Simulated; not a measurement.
# Charge state −2 of Tl_Al in Al2O3 (R-3c), part 2 of 2

Wanted: the geometry of Tl_Al at charge −2 in Al2O3 (R-3c), and the states that it brings. We take a cell of 80 host atoms with 1 Al taken out and 1 Tl put in.

Plane-wave PAW DFT, PBEsol; relaxation and single points of a defect supercell at fixed charge in a uniform background.

So far: The starting structure; Geometry, PBEsol.

**3. Levels and charges at this geometry**

Level of this step: plane-wave PAW DFT, PBEsol; single point of a charged defect supercell on the structure relaxed with PBEsol; PAW set soft_1.

Defect states can disperse in a cell of this size, so the energy is taken again at a 2×2×2 shifted mesh, on the relaxed structure. This run also reports how far each state near the gap is spread.

The sampling is now a 2×2×2 shifted mesh.

The input, qm2.point/input.yaml:

```yaml
crystal:
  checkpoint: "../qm2.relax.run"
  host: checkpoint
total_charge: -2
basis:
  ecutwfc: 420
  xc_grid: 2
hamiltonian:
  xc: pbesol
  pseudopotentials: { kind: paw, paw: { folder: soft_1 }, xc_functional: pbe }
kpoints:
  mp_grid: { grid: [2, 2, 2], shift: [0.5, 0.5, 0.5] }
scf:
  occupations: { method: fermi_dirac, width: 0.01 }
  max_iter: 100
output:
  forces: true
  eigenvalues: true
  charged_corrections:
    epsilon: [3.29, 3.29, 3.26]
    static_epsilon: [9.66, 9.66, 11.75]
    defect_position: [0.426023, 0.426023, 0.426023]
  eigenstates: { localisation: true }
  populations: true
  band_densities: [{ bands: [v1, v1] }, { bands: [c1, c1] }]
  write_density: true
  write_potential: true
  volumetric_format: npy
  elf: true
checkpoint:
  read: "../qm2.relax.run"
  write: "../qm2.point.run"
  compress: false
  write_wavefunctions: false
  write_every: 100000
```

Started as:

```console
$ dft run input.yaml --threads 4 --pin off --max-ram 7536MiB --backend cpu --events-out ev --progress --plain --runs-dir out
```

Numbers of over 12 decimals in the logs are rounded to 6 here.

The program printed:

```text
[...]
Warning: the atoms were moved onto the symmetric positions of the space group found under crystal.symmetry.tolerance 1.0e-5 (fractional; [...]
Warning: checkpoint.read: the run can stay near the saved state's solution: 47 site(s) moved relative to the saved geometry (max |Δs| = 6.914e-6 fractional); [...]
crystal.checkpoint: the structure is that of <dir>, a `relax` run, at its step 8: its result, under pbesol at a charge of -2 e; 80 atoms read, 0 with a starting moment; crystal.structure_sha256 for this input is
[...]
Crystal: 80 atoms, lattice volume = 684.717 Å³
Basis set: ecut = 420 eV, 13355 PW (Γ), exchange–correlation on 144×144×144 points (8 copies of the dense FFT grid, shifted against one another)
Bands: 278, of which v1, the nominal top of the filled ones, is band 198 counted from 1 (197 counted from 0)
Symmetry: 3 space group operations
[...]
k-points: 2 of 8 (time reversal used)
[...]
iter 1 solved again at ethr=9.48e-7 eV; its pass at ethr=3.10e-3 eV (dr2=3.75e-3 eV) is discarded
[...]
SCF iter   6: F=-54571.856193 eV  HF=-54571.856193 eV  |F-HF|=2.33e-8  |Δ(HF+E_count)|=   8.46e-8  Δρ=3.43e-6  dr2=6.27e-8  ethr=2.53e-11  ⟨swp⟩=12.0  Hψ=3990  notcnv=0
SCF 1 converged in 6 iterations: F = -54571.856193 eV  dr2 = 6.27e-8
[...]
SCF converged after 6 iterations
Free energy (F): -54571.856193 eV
[...]
Internal energy: -54571.856193 eV  (E = F + TS)
E sigma→0 (E₀):  -54571.856193 eV
Fermi energy:    13.179949 eV
[...]
--- Forces (eV/Å), atoms counted from 1 ---
  atom   1  Al    -0.00000000    -0.00000000     0.03319331
  atom   2  Tl     0.00000000    -0.00000000    -0.01235074
  [... 15 atoms left out ...]
  atom  18  O      0.00225804    -0.02368195    -0.03263881
  [... 1 atom left out ...]
  atom  20  O     -0.04034732    -0.10848811     0.03478343
  [... 4 atoms left out ...]
  atom  25  O     -0.02163819     0.00988546    -0.03263881
  atom  26  O     -0.07377980     0.08918585     0.03478343
  [... 20 atoms left out ...]
  atom  47  O      0.01938015     0.01379649    -0.03263881
  [... 1 atom left out ...]
  atom  49  O      0.11412712     0.01930225     0.03478343
  [... 3 atoms left out ...]
  atom  53  Al    -0.03356545     0.02725706     0.02694755
  [... 9 atoms left out ...]
  atom  63  Al    -0.00682258    -0.04269706     0.02694755
  [... 17 atoms left out ...]
  max |Σ_I F_I| component: 3.67e-5 eV/Å
[...]
F Makov-Payne    = n/a  (the rows are of the electrons' constant alone; dft place-levels tells what screens the charge)
[...]
--- Band table (eV) ---
[...]
--- Löwdin populations: 80 sites ---
  site symbol       q [e]
     0     Al      1.7780
     1     Tl     12.5900
  [... 15 atoms left out ...]
    17      O      6.8006
  [... 1 atom left out ...]
    19      O      6.8112
  [... 4 atoms left out ...]
    24      O      6.8006
    25      O      6.8112
  [... 20 atoms left out ...]
    46      O      6.8006
  [... 1 atom left out ...]
    48      O      6.8112
  [... 3 atoms left out ...]
    52     Al      1.7600
  [... 9 atoms left out ...]
    62     Al      1.7600
  [... 17 atoms left out ...]
  spilling = 0.007949 (of n_electrons = 396.000000)
--- Band densities, each state counted as filled ---
  window                                       electrons  max residual (eV)  cut levels
  bands: [v1, v1]                               2.000000             3.4e-9           0
  bands: [c1, c1]                               2.000000             8.7e-5           0
```

Run time: 37 s. Hardware: 4 threads of Arm Neoverse V1, shared host; peak memory 2.1 GiB; 2.4 min of CPU time.

Under PBEsol at a 2×2×2 shifted mesh the largest force component on this structure is 0.11 eV/Å, so it isn't at rest in these settings.

States next to the filling edge at the first k-point, on the run's own zero (eigenstates.tsv). The participation number counts the atoms that a state is spread over, of 80; bands count from 0.

| spin | band | energy (eV) | occupation | participation | largest share on | share |
| --- | --- | --- | --- | --- | --- | --- |
| both | 192 | 8.003 | 2.00 | 12.6 | O18 | 0.15 |
| both | 193 | 8.035 | 2.00 | 10.2 | O18 | 0.17 |
| both | 194 | 8.044 | 2.00 | 14.4 | O18 | 0.14 |
| both | 195 | 8.563 | 2.00 | 11.3 | O20 | 0.13 |
| both | 196 | 8.598 | 2.00 | 12.5 | O20 | 0.12 |
| both | 197 | 11.853 | 2.00 | 5.8 | Tl2 | 0.35 |
| both | 198 | 14.345 | 0.00 | 75.3 | Tl2 | 0.03 |
| both | 199 | 15.461 | 0.00 | 41.2 | Tl2 | 0.10 |
| both | 200 | 16.210 | 0.00 | 33.6 | Tl2 | 0.13 |
| both | 201 | 16.416 | 0.00 | 27.5 | Tl2 | 0.12 |
| both | 202 | 16.440 | 0.00 | 24.1 | Tl2 | 0.13 |

Under PBEsol at the first k-point of a 2×2×2 shifted mesh, the highest filled state is spread over 6 of 80 atoms, and the lowest empty one, 2.49 eV above it, is spread over 75 of 80 atoms.

Löwdin populations of the atoms near the centre, and their excess over far atoms of the same element, which can also hold differences between inequivalent host sites (the log counts sites from 0):

| atom | distance from the centre (Å) | electrons | excess |
| --- | --- | --- | --- |
| Tl2 | 0.58 | 12.590 | - |
| O18 | 2.15 | 6.801 | 0.018 |
| O47 | 2.15 | 6.801 | 0.018 |
| O25 | 2.16 | 6.801 | 0.018 |
| O49 | 2.35 | 6.811 | 0.028 |
| O20 | 2.36 | 6.811 | 0.028 |
| O26 | 2.36 | 6.811 | 0.028 |
| Al1 | 2.51 | 1.778 | 0.020 |

Smooth density of the highest filled band in the ac plane at fractional y = 0.426, through the centre, with atoms of Tl and O and Al within 0.45 Å of it.

Ten even steps from '_' (-0.08 Å⁻³) to '@' (0.18 Å⁻³), each cell a mean:
```
::::::::::::::::::::::::::::::::::::::::::::::::::::::::::
::::::::::::::::::::::::::::::::::::::::::::::::::::::::::
::::::----::::::::::::::::::::::::::::::::::::::::::::::::
::------------::::::::::::::::::::::::::::::::::::::::::::
::------====----::::::::::::----::::::::::::::::::::::::::
::::----==++==--::::::::::::::--::::::::::::::::::::::::::
::::::----====------::::::------::::::::::::::::::::::::::
::::::::::::==@@@@==--::::--------::::::::::::::::::::::::
::::::::::::--**%%==--------------::::::::::::::::::::::::
::::::::::::::--------======----::::::::::::::::::::::::::
::::::::::::::::----++******++==----::::::::::::::::::::::
::::::::::::::::--==****++==**++==----::::::::::::::::::::
::::::::::::::::----++==..__::**++==--::::::::::::::::::::
::::::::::::::::::--====--__::****==----::--::::::::::::::
::::::::::::::::::::----====++%%##++----::::::::::::::::::
::::::::::::::::::::::----==++####++==----::::::::::::::::
::::::::::::::::::::::::------======------::::::::::::::::
::::::::::::::::::::::::::----------------::::::::::::::::
::::::::::::::::::::::::::--====--::--::::::::::::::::::::
::::::::::::::::::::::::::::--------::::::----::::::::::::
::::::::::::::::::::::::::--------::::::::::--::::::::::::
::::::::::::::::::::::::::::------::::::::::::::::::::::::
::::::::::::::::::::::::::::::------::::::::::::::::::::::
::::::::::::::::::::::::::::::::::::::::::::::::::::::::::
```
Columns run along a (10.3 Å), rows up along c (10.3 Å). Atoms in or near the plane, at fractional coordinates: Tl at (0.45, 0.45), O at (0.03, 0.22), O at (0.27, 0.13), Al at (0.42, 0.93), O at (0.02, 0.72), O at (0.22, 0.68), Al at (0.93, 0.43), O at (0.53, 0.20), O at (0.78, 0.12), Al at (0.93, 0.92), O at (0.53, 0.72), O at (0.78, 0.62).

Smooth density of the lowest empty band in the ac plane at fractional y = 0.426, through the centre, with atoms of Tl and O and Al within 0.45 Å of it.

Ten steps, logarithmic in the rise over the least value, from '_' (-0.01 × 1e-2 Å⁻³) to '@' (2.57 × 1e-2 Å⁻³), each cell a mean:
```
**++++++++==----==++++==++****++====----::::--++**++++****
++++======----::--==++++==++****++====--::::::--++++====++
++++------==------==++**++++++**++========--::::==++++++++
++++==--------======++++++++******++++++++++==--==++++++++
======----------==++++========++++++++++****++++++==----==
==::------++**==--++++==--++++--==++++====++++++++==::==++
%%++::::::++%%%%++--++++--++%%##==--====::--====++++--==##
##**--::----**%%##--====--::**##**--====::**%%##--====::++
--==::--==----++++::::====--::--==--==++====%%@@##----==--
==----==++++==::::--==++++====--::--++**++====####----====
++========++======++****++++++======++++**++==------==++++
++++========----==******++++++++========++++++++++==++****
**++==----::::::--++****::--++++++====------==++**++==++**
**++==--::::::::::--++**++__==++++++====--::::==++++====++
****==----------::::==++****++******++++==------==**++++++
****++========------::--++****************++======++++++++
++****++==========----::::--==++++**********++++++====--==
==--++++==------======--::....::==++++++++++++++++++----++
%%**--====--::--::------::==**++----====::::----==++==--##
%%%%==--==----**##==::--::==##%%**--====::++%%%%======--++
==++----====--**%%%%==::::::==##**----==--==%%@@%%--====--
========++++==--**##++::----------::::==++--==####==--++++
**++++++++++++==--------==++==----::--==++++====----==****
**++++++++++==========++****++++==--------==++++++++******
```
Columns run along a (10.3 Å), rows up along c (10.3 Å). Atoms in or near the plane, at fractional coordinates: Tl at (0.45, 0.45), O at (0.03, 0.22), O at (0.27, 0.13), Al at (0.42, 0.93), O at (0.02, 0.72), O at (0.22, 0.68), Al at (0.93, 0.43), O at (0.53, 0.20), O at (0.78, 0.12), Al at (0.93, 0.92), O at (0.53, 0.72), O at (0.78, 0.62).

ELF in the ac plane at fractional y = 0.426, through the centre, with atoms of Tl and O and Al within 0.45 Å of it. It is the smooth field of the valence electrons, not physical close to the nuclei.

Values, 13 rows by 16 columns, each cell a mean:
```
0.29 0.18 0.14 0.54 0.47 0.19 0.04 0.06 0.25 0.14 0.16 0.54 0.43 0.17 0.04 0.07
0.10 0.14 0.08 0.32 0.67 0.40 0.11 0.07 0.12 0.18 0.11 0.44 0.73 0.39 0.10 0.07
0.39 0.10 0.39 0.52 0.30 0.17 0.30 0.63 0.39 0.08 0.06 0.16 0.28 0.20 0.32 0.66
0.76 0.37 0.50 0.78 0.77 0.34 0.37 0.77 0.77 0.46 0.15 0.63 0.73 0.36 0.39 0.78
0.77 0.71 0.24 0.61 0.76 0.48 0.13 0.39 0.74 0.75 0.24 0.56 0.77 0.76 0.30 0.43
0.14 0.22 0.12 0.10 0.19 0.23 0.33 0.33 0.21 0.25 0.13 0.13 0.49 0.78 0.59 0.09
0.16 0.07 0.21 0.36 0.15 0.29 0.22 0.14 0.37 0.16 0.15 0.33 0.20 0.19 0.20 0.10
0.21 0.20 0.17 0.64 0.61 0.19 0.30 0.17 0.27 0.34 0.15 0.58 0.65 0.32 0.06 0.03
0.16 0.09 0.07 0.24 0.55 0.28 0.12 0.24 0.37 0.38 0.13 0.22 0.57 0.36 0.19 0.34
0.68 0.23 0.10 0.40 0.41 0.16 0.41 0.66 0.48 0.18 0.11 0.40 0.40 0.16 0.38 0.76
0.79 0.68 0.20 0.69 0.81 0.64 0.28 0.73 0.77 0.66 0.20 0.68 0.81 0.66 0.25 0.68
0.47 0.57 0.21 0.31 0.72 0.80 0.45 0.22 0.65 0.70 0.26 0.31 0.72 0.79 0.48 0.13
0.08 0.06 0.10 0.16 0.20 0.50 0.49 0.11 0.08 0.11 0.10 0.12 0.20 0.52 0.47 0.11
```
Columns run along a (10.3 Å), rows up along c (10.3 Å). Atoms in or near the plane, at fractional coordinates: Tl at (0.45, 0.45), O at (0.03, 0.22), O at (0.27, 0.13), Al at (0.42, 0.93), O at (0.02, 0.72), O at (0.22, 0.68), Al at (0.93, 0.43), O at (0.53, 0.20), O at (0.78, 0.12), Al at (0.93, 0.92), O at (0.53, 0.72), O at (0.78, 0.62).

From the caveats of place-levels on the PBEsol run of this state at a 2×2×2 shifted mesh, each cut to its opening words:

- charge −2: it parts from the run that its charge is read beside by 2 carriers, of which the mean alone is read, by its potential at epsilon [3.29, 3.29, 3.26], taken for [...]
- charge −2: its alignment with the host at atomic sites is doubtful: the mean over the far sites moves by -0.1216 eV from their farther parts to their nearer, more than [...]
- charge −2: its displacements don't fall off away from the defect: farther atoms stand 0.022 Å off the host's places

**4. Results**

| Item | Value |
| --- | --- |
| charge | −2 |
| total moment | none, the run has no spin polarisation |
| energy gained in the first finished relaxation of this state as set up | 10.81 eV, from the randomly displaced start |
| largest displacement from the ideal sites | 0.58 Å |
| neighbours of Tl2 | O 2.21, O 2.21, O 2.21, O 2.58, O 2.58, O 2.58 Å |
| correction by place-levels, image charge and alignment (PBEsol) | 0.29 eV |
| move of Tl2 off its site | 0.58 Å |
| highest filled state at the first k-point | spread over 6 of 80 atoms |
| lowest empty state at the first k-point | 2.49 eV above it, spread over 75 of 80 atoms |

**Reading.** At charge −2 the cell relaxes by 10.81 eV from its start (a figure that depends in part on that start) in its first finished relaxation; after the last one (PBEsol) atoms stand up to 0.58 Å from the ideal sites; at the first k-point the highest filled state is spread over 6 of 80 atoms and the lowest empty one lies 2.49 eV above it. place-levels (PBEsol) holds charge −2 at 0 μB, and puts (−1/−2) at 4.97 eV above the valence top, with a gap of 6.04 eV. The energy fell by 10.814 eV from the randomly displaced start; against the sites as typed, Tl2 ends farthest off, by 0.58 Å, once the mean shift is taken out. Against a neutral run at the same places, place-levels reads the difference in charge as narrow (1.26 Å where it is widest against the cell, wide from 1.36 Å); the carrier so read can be that of either run. Limits: PBEsol makes the gap too small and tends to spread out bound carriers; spin–orbit coupling, which can matter with heavy atoms, is left out; force components of up to 0.11 eV/Å remain in a run at the final settings.

[Logs are printed without paths, hosts, clocks, repeated set-up lines and the standing remarks that a program may print on its own settings, such as how far it seeks lower states.]

[Hosts, paths, dates, database ids (printed as entryN), source tags and the programs' standing remarks are cut or masked in the printed files.]

[A defect's name tells the site on which it was built; relaxed atoms can leave that site.]

[For some hosts the program warned that the k-mesh of the response run may be too coarse for force constants and the static dielectric constant; such warnings are not shown here.]
